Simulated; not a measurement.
# Decaying states in the gap of MgF2

How good a tunnel barrier is MgF2, and along which direction does it leak most?

Method: PBE DFT, plane waves, PAW files, in the first sound run; inputs show where later runs differ.

### Step 1. The structure

The structure is monoclinic, space group C2/m (No. 12). Conventional cell: a = 10.459 Å, b = 3.939 Å, c = 6.764 Å, α = 90.00°, β = 128.86°, γ = 90.00°. Nearest to Mg lie 5 F at 1.88 to 2.01 Å. Nearest to F lie 3 Mg at 2.00 to 2.01 Å. F has 2 Mg at 1.88 Å nearest. Nearest to F lie 2 Mg at 1.91 Å. Farther neighbours and most contacts between anions are not listed.

### Step 2. Band edges

The energy window and the wavevectors of the next steps follow from the band edges, so these are searched first, off the mesh as well.

The input, input.yaml:

```yaml
crystal:
  lattice:
    - [5.229324, -1.969444, 0.0]
    - [5.229324, 1.969444, 0.0]
    - [-4.243429, 0.0, 5.266902]
  atoms:
    - { symbol: Mg, position: [0.895403, 0.895403, 0.150867] }
    - { symbol: Mg, position: [0.104597, 0.104597, 0.849133] }
    - { symbol: F, position: [0.648799, 0.648799, 0.895945] }
    - { symbol: F, position: [0.0, 0.0, 0.5] }
    - { symbol: F, position: [0.351201, 0.351201, 0.104055] }
    - { symbol: F, position: [0.0, 0.0, 0.0] }
kpoints:
  mp_grid: { grid: [6, 6, 4] }
  band_path: { path: [VBM, CBM], npoints: 30 }
scf:
  occupations: { method: fixed }
hamiltonian:
  xc: pbe
output:
  eigenvalues: true
```

The run is started by

```
$ dft run input.yaml --threads 2 --pin off --max-ram 4096MiB --backend cpu --events-out ev --progress --plain --runs-dir out
```

Numbers of over 12 decimals in the logs are rounded to 6 here.

Log:

```text
Engine: dft, aarch64-unknown-linux-gnu
Pseudopotentials: kind: paw
Pseudopotential: Mg, paw, valence charge 10, recommended cutoff 420 eV (normal), Mg.paw
Pseudopotential: F, paw, valence charge 7, recommended cutoff 420 eV (normal), F.paw
Functional definition: PBE
  parameter kappa = 0.804
  parameter beta = 0.066725
  exchange = pbe_x(kappa = kappa, mu = beta*pi^2/3)
  correlation = pbe_c(beta = beta)
Crystal: 6 atoms, lattice volume = 108.486 Å³
Basis set: ecut = 420 eV, 2139 PW (Γ)
Bands: 30, of which v1, the nominal top of the filled ones, is band 24 counted from 1 (23 counted from 0)
Symmetry: 4 space group operations
Space group: C2/m (ITA 12), of the structure as read, at distance tolerance 4.8e-5 Å
k-points: 47 of 144
Non-local potential: Mg, projectors of the file, l = 0: 3, l = 1: 2, l = 2: 1
Non-local potential: F, projectors of the file, l = 0: 2, l = 1: 2, l = 2: 1
PAW form: soft (Blöchl's): semilocal exchange-correlation on the pseudo side does not see the compensation charge
PAW one-centre angular grid: Mg, 110 points (default); XC on 64 Gauss nodes
PAW one-centre angular grid: F, 110 points (default); XC on 64 Gauss nodes
Initial density: superposition of atomic densities (neutral atoms: chi_scale 0, normalization atom), corrected by the library's trained network
Initial wavefunctions: pseudopotential atomic-orbital guess
Functional: x = pbe(κ = 0.804, μ = 0.219515), c = pbe(β = 0.066725)
SCF iter   1: F=—  HF=-7090.483830 eV  |F-HF|=—  |Δ(HF+E_count)|=         —  Δρ=1.05e-3  dr2=4.03e-4  ethr=1.77e-3  ⟨swp⟩=5.0  Hψ=5511  notcnv=0  defer=181
preconditioner: auto → none  [insulator: Δε(μ)=6.231 eV  Ē_g=17.270 eV  n_scr=16 (ndim 8)  ℏωp=20.2 eV  f_vac=0.391  ε∞_Penn≈2.4]
SCF iter   2: F=—  HF=-7090.483892 eV  |F-HF|=—  |Δ(HF+E_count)|=   6.19e-5  Δρ=5.20e-4  dr2=8.34e-5  ethr=8.39e-7  ⟨swp⟩=2.1  Hψ=3007  notcnv=0  defer=188
SCF iter   3: F=—  HF=-7090.484100 eV  |F-HF|=—  |Δ(HF+E_count)|=   2.08e-4  Δρ=2.22e-4  dr2=2.18e-5  ethr=1.74e-7  ⟨swp⟩=2.0  Hψ=2093  notcnv=0  defer=188
SCF iter   4: F=—  HF=-7090.484126 eV  |F-HF|=—  |Δ(HF+E_count)|=   2.54e-5  Δρ=5.13e-5  dr2=1.70e-6  ethr=4.54e-8  ⟨swp⟩=2.0  Hψ=2005  notcnv=0  defer=188
iter 5 did not close the SCF: its close was put off for the readings that it lacked (scf_convergence_deferred on its scf_iter line)
SCF iter   5: F=-7090.484126 eV  HF=-7090.484126 eV  |F-HF|=4.96e-8  |Δ(HF+E_count)|=   6.15e-7  Δρ=1.36e-5  dr2=9.70e-8  ethr=3.55e-9  ⟨swp⟩=2.0  Hψ=2065  notcnv=0  defer=188
SCF iter   6: F=-7090.484126 eV  HF=-7090.484126 eV  |F-HF|=1.86e-8  |Δ(HF+E_count)|=   7.50e-8  Δρ=5.19e-6  dr2=9.39e-9  ethr=2.02e-10  ⟨swp⟩=7.3  Hψ=5902  notcnv=0
SCF 1 converged in 6 iterations: F = -7090.484126 eV  dr2 = 9.39e-9
  greatest PAW one-centre occupation: 1.000 electrons in one spin orbital (limit 2), on the Mg atom at site 1 (counted from 0), in its partial waves of l = 0
NSCF: frozen V_eff on 68 k-points
NSCF: frozen V_eff on 68 k-points
[...]
SCF converged after 6 iterations
Free energy (F): -7090.484126 eV
Harris-Foulkes:  -7090.484126 eV  (|F-HF|=1.86e-8)
Internal energy: -7090.484126 eV  (E = F + TS)
E sigma→0 (E₀):  -7090.484126 eV
Fermi energy:    -1.924107 eV
--- Per-component energies (eV) ---
  E_band       = -1020.014299
  E_kinetic    = 983.877279
  E_local      = -7635.157057  (includes V_loc(G=0)·N_el)
  E_nonlocal   = 483.715940
  E_hartree    = 2977.320269
  E_xc         = -379.587439
  E_vxc        = -486.856475  (∫ρ·V_xc dr)
  E_paw        = -1387.457940  (= ΣΔE_a)
  E_vpaw       = -320.245607  (= ΣTr[D̂ρ^β])
  E_aug_tail   = 0.008352  (compensation charges beyond the density's cutoff)
  E_ewald      = -2133.203531
  E_smearing   = -0.000000  (= −TS)
  E_closure    = 0.000000  (closes the sum)
  Σ components = -7090.484126   (vs F -7090.484126, Δ=0.00e0)
--- Band table (eV; the first three rows and the last of 47) ---
  k-point 0: bands = [... 20 lower, -2.6510, -2.3471, -2.2236, -2.0234, 4.3209, 9.4902, 9.5203, 10.1366, ... 2 higher]
  k-point 1: bands = [... 20 lower, -2.6217, -2.3561, -2.2684, -2.0445, 4.8214, 7.8378, 9.8604, 10.4882, ... 2 higher]
  k-point 2: bands = [... 20 lower, -2.5875, -2.3669, -2.3204, -2.0657, 6.0450, 6.1883, 9.8234, 10.6318, ... 2 higher]
  k-point 46: bands = [... 20 lower, -2.5562, -2.3883, -2.2866, -2.1215, 6.1408, 6.2162, 9.6723, 10.4503, ... 2 higher]
```

The job ended after 23 s (2 threads of Arm Neoverse N1, shared host; peak memory 0.4 GiB).

This step gave:

```yaml
free_energy: -7090.4841 eV
fermi_energy: -1.924 eV
gap_on_the_k_mesh: 6.245 eV
gap_on_path: 6.245 eV, by band count; negative where bands overlap
direct_gap_on_path: 6.344 eV
edge_places_on_path: 0, 0.8860 1/A along the path
```

The electronic bands at the labelled points (eV, zero at the Fermi level (highest filled level under fixed occupations); v1 is the highest filled band, c1 the lowest empty one):

```tsv
point	v4	v3	v2	v1	c1
VBM	-0.74	-0.41	-0.37	0.00	9.38
halfway	-0.74	-0.40	-0.35	-0.09	7.25
CBM	-0.73	-0.42	-0.30	-0.10	6.25
```

The searched edges give 6.24 eV, as on the mesh.

### Step 3. Complex bands, plane (001), k-mesh 7×7×7

This step: PBE DFT, plane waves, PAW files; complex bands by layer matching along the plane's normal.

The same crystal is laid in a cell whose first two vectors span the (001) plane (indices of the standard conventional cell, whose axes can be ordered otherwise than in the bulk input). At fixed energy and wavevector in the plane the solver finds all kz, real and complex. A few wavevectors are listed, (0, 0), (-0.5, 0) and (0.5, 0) (two of them one point) in units of the plane's reciprocal vectors; the slowest state needn't be among them.

The input, input.yaml:

```yaml
crystal:
  lattice:
    - [3.938888, 0.0, 0.0]
    - [1.969444, 5.229324, 0.0]
    - [1.969444, -0.985895, 5.266902]
  atoms:
    - { symbol: Mg, position: [0.744536, 0.360061, 0.150867] }
    - { symbol: Mg, position: [0.255464, 0.639939, 0.849133] }
    - { symbol: F, position: [0.752854, 0.598347, 0.895945] }
    - { symbol: F, position: [0.5, 0.5, 0.5] }
    - { symbol: F, position: [0.247146, 0.401653, 0.104055] }
    - { symbol: F, position: [0.0, 0.0, 0.0] }
kpoints:
  mp_grid: { grid: [7, 7, 7] }
scf:
  occupations: { method: fixed }
hamiltonian:
  xc: pbe
output:
  eigenvalues: true
  transmission:
    leads: [[0, 0]]
    kpoints: [[0.0, 0.0], [-0.5, 0.0], [0.5, 0.0]]
    e_range: [-1.0, 7.24]
    de: 0.14
```

Log:

```text
[...]
Crystal: 6 atoms, lattice volume = 108.486 Å³
Basis set: ecut = 420 eV, 2139 PW (Γ)
Bands: 30, of which v1, the nominal top of the filled ones, is band 24 counted from 1 (23 counted from 0)
Symmetry: 4 space group operations
[...]
k-points: 100 of 343
[...]
SCF iter   1: F=—  HF=-7090.483920 eV  |F-HF|=—  |Δ(HF+E_count)|=         —  Δρ=1.05e-3  dr2=4.00e-4  ethr=1.77e-3  ⟨swp⟩=5.0  Hψ=11726  notcnv=0  defer=390
[...]
SCF iter   6: F=-7090.484160 eV  HF=-7090.484160 eV  |F-HF|=1.84e-8  |Δ(HF+E_count)|=   7.27e-8  Δρ=5.14e-6  dr2=9.18e-9  ethr=2.04e-10  ⟨swp⟩=7.1  Hψ=12443  notcnv=0
SCF 1 converged in 6 iterations: F = -7090.484160 eV  dr2 = 9.18e-9
[...]
transmission: 8 of 24 steps passed
transmission: 16 of 24 steps passed
transmission: 24 of 24 steps passed
SCF converged after 6 iterations
Free energy (F): -7090.484160 eV
[...]
Internal energy: -7090.484160 eV  (E = F + TS)
E sigma→0 (E₀):  -7090.484160 eV
Fermi energy:    -1.930596 eV
[...]
--- Band table (eV; the first three rows and the last of 100) ---
  k-point 0: bands = [... 20 lower, -2.6509, -2.3470, -2.2235, -2.0233, 4.3244, 9.4950, 9.5219, 10.1392, ... 2 higher]
  k-point 1: bands = [... 20 lower, -2.6399, -2.3502, -2.2397, -2.0312, 4.4929, 8.6120, 9.9573, 10.1291, ... 2 higher]
  k-point 2: bands = [... 20 lower, -2.6146, -2.3582, -2.2790, -2.0491, 4.9696, 7.5830, 9.8452, 10.5858, ... 2 higher]
  k-point 99: bands = [... 20 lower, -2.6669, -2.3117, -2.2514, -1.9670, 7.8469, 8.1871, 8.9596, 9.3823, ... 2 higher]
--- Transmission ---
  basis      : 183 plane waves across, 8 finite elements along
  points     : 3, as listed
  energies   : 59 from -1.000000 to 7.120000 eV about the Fermi level, 0.140000 eV apart; the leads are filled to 3.127478 eV, and channels, transmission and decay are at 3.060000 eV
  crystal 0  : Mg2F4, at the sites [0, 0], period 5.2669 Å: whole cells are its period
    offset         : up to 0.0000 Å between an atom of the period and one for which it stands
    channels       : 0.000000e0 a spin
    conductance    : none, the energies end too early or step too widely for 300 K: set another output.transmission.e_range or a lower de, or, where they end at an eighth of basis.ecutwfc, a higher one
    slowest decay  : 0.6067 /Å at (0.0000, 0.0000)
```

The job ended after 83 s (2 threads; peak memory 0.51 GiB; 2 min of CPU time).

Numbers from this step:

```yaml
free_energy: -7090.4842 eV
fermi_energy: -1.931 eV
gap_on_the_k_mesh: 6.255 eV
level_to_which_the_leads_are_filled: 3.127 eV from the Fermi level
decay_constant_at_the_filling_level_zone_centre: 0.6067 Å⁻¹
decay_constant_at_the_filling_level_slowest_listed_point: 0.6067 Å⁻¹
```

K parallel (0, 0); values up to 1.5 1/Å, a degenerate pair printed once or twice; energies at which all values exceed this have no row. Table of Im kz of the slowest decaying states by energy, zero at the highest filled level on the SCF mesh:

```tsv
energy (eV)	decay 1 (Å⁻¹)	decay 2 (Å⁻¹)	decay 3 (Å⁻¹)	decay 4 (Å⁻¹)
-1.000	0.131	0.535	0.596	0.919
-0.440	0.135	0.219	0.473	0.866
-0.020	0.419	0.493	0.612	0.937
0.540	0.580	0.815	0.857	0.985
0.960	0.609	0.894	1.00	1.01
1.520	0.629	0.958	1.03	1.14
1.940	0.633	0.988	1.04	1.22
2.500	0.626	1.01	1.05	1.30
3.060	0.607	1.03	1.06	1.34
3.480	0.584	1.03	1.06	1.35
4.040	0.543	1.03	1.06	1.36
4.460	0.502	1.03	1.06	1.36
5.020	0.430	1.02	1.05	1.35
5.440	0.357	1.01	1.04	1.34
6.000	0.205	0.995	1.03	1.33
6.560	0.974	1.02	1.31	1.32
6.980	0.955	1.01	1.29	1.30
```

K parallel (-0.5, 0); values up to 1.5 1/Å, a degenerate pair printed once or twice; energies at which all values exceed this have no row. The Im kz of the slowest decaying states by energy, zero at the highest filled level on the SCF mesh:

```tsv
energy (eV)	decay 1 (Å⁻¹)	decay 2 (Å⁻¹)	decay 3 (Å⁻¹)	decay 4 (Å⁻¹)
-1.00	0.444	0.537	0.642	1.09
-0.72	0.219	0.753	0.957	1.13
-0.30	0.411	0.685	1.10	1.12
-0.02	0.731	0.752	1.05	1.06
0.26	0.547	0.679	0.839	1.17
0.68	0.708	0.757	0.906	1.24
0.96	0.770	0.801	0.936	1.26
1.24	0.818	0.839	0.960	1.27
1.66	0.874	0.887	0.988	1.26
1.94	0.904	0.915	1.00	1.25
2.22	0.929	0.940	1.02	1.25
2.64	0.961	0.976	1.03	1.24
2.92	0.978	0.999	1.04	1.24
3.20	0.993	1.02	1.05	1.24
3.48	1.00	1.05	1.06	1.23
3.90	1.02	1.07	1.10	1.23
4.18	1.02	1.09	1.18	1.23
4.46	1.03	1.11	1.19	1.23
4.88	1.03	1.19	1.24	1.33
5.16	1.02	1.14	1.22	1.29
5.44	1.02	1.07	1.23	1.30
5.86	0.986	1.02	1.24	1.29
6.14	0.942	1.01	1.25	1.28
6.42	0.899	1.00	1.26	1.27
6.84	0.836	0.990	1.24	1.27
7.12	0.791	0.979	1.22	1.28
```

K parallel (0.5, 0); values up to 1.5 1/Å, a degenerate pair printed once or twice; energies at which all values exceed this have no row. Im kz of the slowest decaying states against energy, zero at the highest filled level on the SCF mesh:

```tsv
energy (eV)	decay 1 (Å⁻¹)	decay 2 (Å⁻¹)	decay 3 (Å⁻¹)	decay 4 (Å⁻¹)
-1.00	0.444	0.537	0.642	1.09
-0.58	0.385	0.532	0.945	1.14
-0.16	0.239	0.624	0.830	1.01
-0.02	0.731	0.752	1.05	1.06
0.26	0.547	0.679	0.839	1.17
0.68	0.708	0.757	0.906	1.24
0.96	0.770	0.801	0.936	1.26
1.38	0.839	0.856	0.970	1.27
1.80	0.890	0.901	0.996	1.26
2.22	0.929	0.940	1.02	1.25
2.64	0.961	0.976	1.03	1.24
3.06	0.986	1.01	1.04	1.24
3.48	1.00	1.05	1.06	1.23
3.90	1.02	1.07	1.10	1.23
4.32	1.02	1.10	1.19	1.23
4.74	1.03	1.15	1.22	1.25
5.16	1.02	1.14	1.22	1.29
5.44	1.02	1.07	1.23	1.30
5.86	0.986	1.02	1.24	1.29
6.28	0.920	1.01	1.25	1.27
6.70	0.857	0.994	1.25	1.27
7.12	0.791	0.979	1.22	1.28
```

At the listed wavevectors the last open channel is at -0.02 eV and the next at +6.28 eV on the grid. At +3.06 eV, the grid energy nearest the filling level (the middle of the gap on the SCF mesh), the slowest state at the listed wavevectors decays with κ = 0.607 Å⁻¹, its amplitude falling by e over 1.6 Å. Through 1 nm of this crystal that state's transmission falls by exp(−2 × 0.607 Å⁻¹ × 10 Å) = 5.4e-6.

### Step 4. Decay over the two-dimensional zone

The listed points could miss the slowest state, so one energy near mid-gap is solved on a mesh of 12×8.

input.yaml, as its differences from that of step 3:

```diff
@@ -20,6 +20,2 @@
   eigenvalues: true
-  transmission:
-    leads: [[0, 0]]
-    kpoints: [[0.0, 0.0], [-0.5, 0.0], [0.5, 0.0]]
-    e_range: [-1.0, 7.24]
-    de: 0.14
+  transmission: { leads: [[0, 0]], kmesh: [12, 8], e_range: [3.12, 3.13], de: 0.05 }
```

Log:

```text
[...]
Crystal: 6 atoms, lattice volume = 108.486 Å³
Basis set: ecut = 420 eV, 2139 PW (Γ)
Bands: 30, of which v1, the nominal top of the filled ones, is band 24 counted from 1 (23 counted from 0)
Symmetry: 4 space group operations
[...]
k-points: 100 of 343
[...]
SCF iter   1: F=—  HF=-7090.483920 eV  |F-HF|=—  |Δ(HF+E_count)|=         —  Δρ=1.05e-3  dr2=4.00e-4  ethr=1.77e-3  ⟨swp⟩=5.0  Hψ=11726  notcnv=0  defer=390
[...]
SCF iter   6: F=-7090.484160 eV  HF=-7090.484160 eV  |F-HF|=1.84e-8  |Δ(HF+E_count)|=   7.27e-8  Δρ=5.14e-6  dr2=9.18e-9  ethr=2.04e-10  ⟨swp⟩=7.1  Hψ=12443  notcnv=0
SCF 1 converged in 6 iterations: F = -7090.484160 eV  dr2 = 9.18e-9
[...]
transmission: 56 of 350 steps passed
transmission: 84 of 350 steps passed
[...]
transmission: 350 of 350 steps passed
SCF converged after 6 iterations
Free energy (F): -7090.484160 eV
[...]
Internal energy: -7090.484160 eV  (E = F + TS)
E sigma→0 (E₀):  -7090.484160 eV
Fermi energy:    -1.930596 eV
[...]
--- Band table (eV; the first three rows and the last of 100) ---
  k-point 0: bands = [... 20 lower, -2.6509, -2.3470, -2.2235, -2.0233, 4.3244, 9.4950, 9.5219, 10.1392, ... 2 higher]
  k-point 1: bands = [... 20 lower, -2.6399, -2.3502, -2.2397, -2.0312, 4.4929, 8.6120, 9.9573, 10.1291, ... 2 higher]
  k-point 2: bands = [... 20 lower, -2.6146, -2.3582, -2.2790, -2.0491, 4.9696, 7.5830, 9.8452, 10.5858, ... 2 higher]
  k-point 99: bands = [... 20 lower, -2.6669, -2.3117, -2.2514, -1.9670, 7.8469, 8.1871, 8.9596, 9.3823, ... 2 higher]
--- Transmission ---
  basis      : 183 plane waves across, 7 finite elements along
  points     : 50, standing for a mesh of 12 x 8
  energies   : 1 from 3.120000 to 3.120000 eV about the Fermi level; the leads are filled to 3.127478 eV, and channels, transmission and decay are at 3.120000 eV
  crystal 0  : Mg2F4, at the sites [0, 0], period 5.2669 Å: whole cells are its period
[...]
channels       : 0.000000e0 a spin
    conductance    : none, crystal 0 has no channel at the energies, or these end too early or step too widely for 300 K: set another output.transmission.e_range or a lower de, or, where they end at an eighth of basis.ecutwfc, a higher one
    slowest decay  : 0.6039 /Å at (0.0000, 0.0000)
```

It took 80 s on 2 threads; peak memory 0.54 GiB; 2.6 min of CPU time.

This step gave:

- least decay constant on the mesh: 0.6039 Å⁻¹

Slowest decay constant (1/Å; 0 where a channel is open) over k1 and k2. At 3.1200 eV from the Fermi level.

Ten even steps from '0' (0.60) to '9' (1.12):
```
789642222467
789531111357
777420001247
775310001357
774210002477
775311113598
776422224698
778533233587
```
Columns: k1 (b1) from -0.5 to 0.417; rows upwards: k2 (b2) from -0.5 to 0.375.

The least value on the mesh is 0.604 Å⁻¹ at +3.12 eV. At that energy the listed points give about 0.604 Å⁻¹ by interpolation, so the mesh holds no clearly slower state.

[end of part 1 of 2]

[Logs are printed without paths, hosts, clocks, repeated set-up lines and the standing remarks that a program may print on its own settings, such as how far it seeks lower states.]

[Hosts, paths, dates, database ids (printed as entryN), source tags and the programs' standing remarks are cut or masked in the printed files.]
